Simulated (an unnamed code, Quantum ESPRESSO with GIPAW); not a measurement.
# Two fields, one site: δ_iso and P_Q of 23Na in NaOH

The line of one Na site of NaOH (atom 2; NaO5; site symmetry m) is simulated from calculated parameters (GIPAW shift with PBEsol, against aqueous Na+; field gradient by the unnamed code). Under fast MAS the central transition of 23Na (spin 3/2, |γ|/2π = 11.2688 MHz/T) has its centre of gravity at -7.44 ppm at 14.1 T and at 6.13 ppm at 20 T. The cell is the Cm form of a database entry, atoms relaxed, static and at 0 K.

**Task.** Recover the isotropic shift and the quadrupolar product P_Q. What does that say of C_Q?

1. The centre of gravity is δ_cg = δ_iso − (3/40) F (P_Q/ν0)² × 10⁶, with F = [I(I+1) − 3/4]/[I²(2I−1)²] = 0.3333: a straight line in 1/ν0².

2. ν0 = 158.89 and 225.38 MHz, so 1/ν0² = 3.9610e-05 and 1.9687e-05 MHz⁻².

3. The slope is (-7.44 − 6.13) / (3.9610e-05 − 1.9687e-05) = -6.8113e+05 ppm MHz², and the intercept δ_iso = 6.13 − slope × 1.9687e-05 = 19.5 ppm.

4. P_Q = √(−slope / [(3/40) F × 10⁶]) = 5.22 MHz.

5. P_Q = |C_Q|√(1 + η²/3), so |C_Q| lies between 4.52 (η = 1) and 5.22 MHz (η = 0); the shape of the line settles η. The calculation has |C_Q| = 5.14 MHz, η_Q = 0.31 and δ_iso = 19.5 ppm. Reading the 14.1 T position as the shift would be off by -27.0 ppm.

Wall times in the study that this comes from, which may hold more runs than are used here (PBEsol, NaHO, 6 atoms, k-mesh 5×5×5), on shared hosts:

| program | run | cutoff | hardware | wall time |
| --- | --- | --- | --- | --- |
| unnamed code | SCF and fields at the nuclei | 420 eV | 4 threads of Arm Neoverse V2 | 1.3 s |

Each time is that of one step. Some steps read the files of earlier runs, which need not all be listed here.

[Hosts, paths, dates, database ids (printed as entryN), source tags and the programs' standing remarks are cut or masked in the printed files.]

[This study's Quantum ESPRESSO runs used a patched development version (8.0dev).]
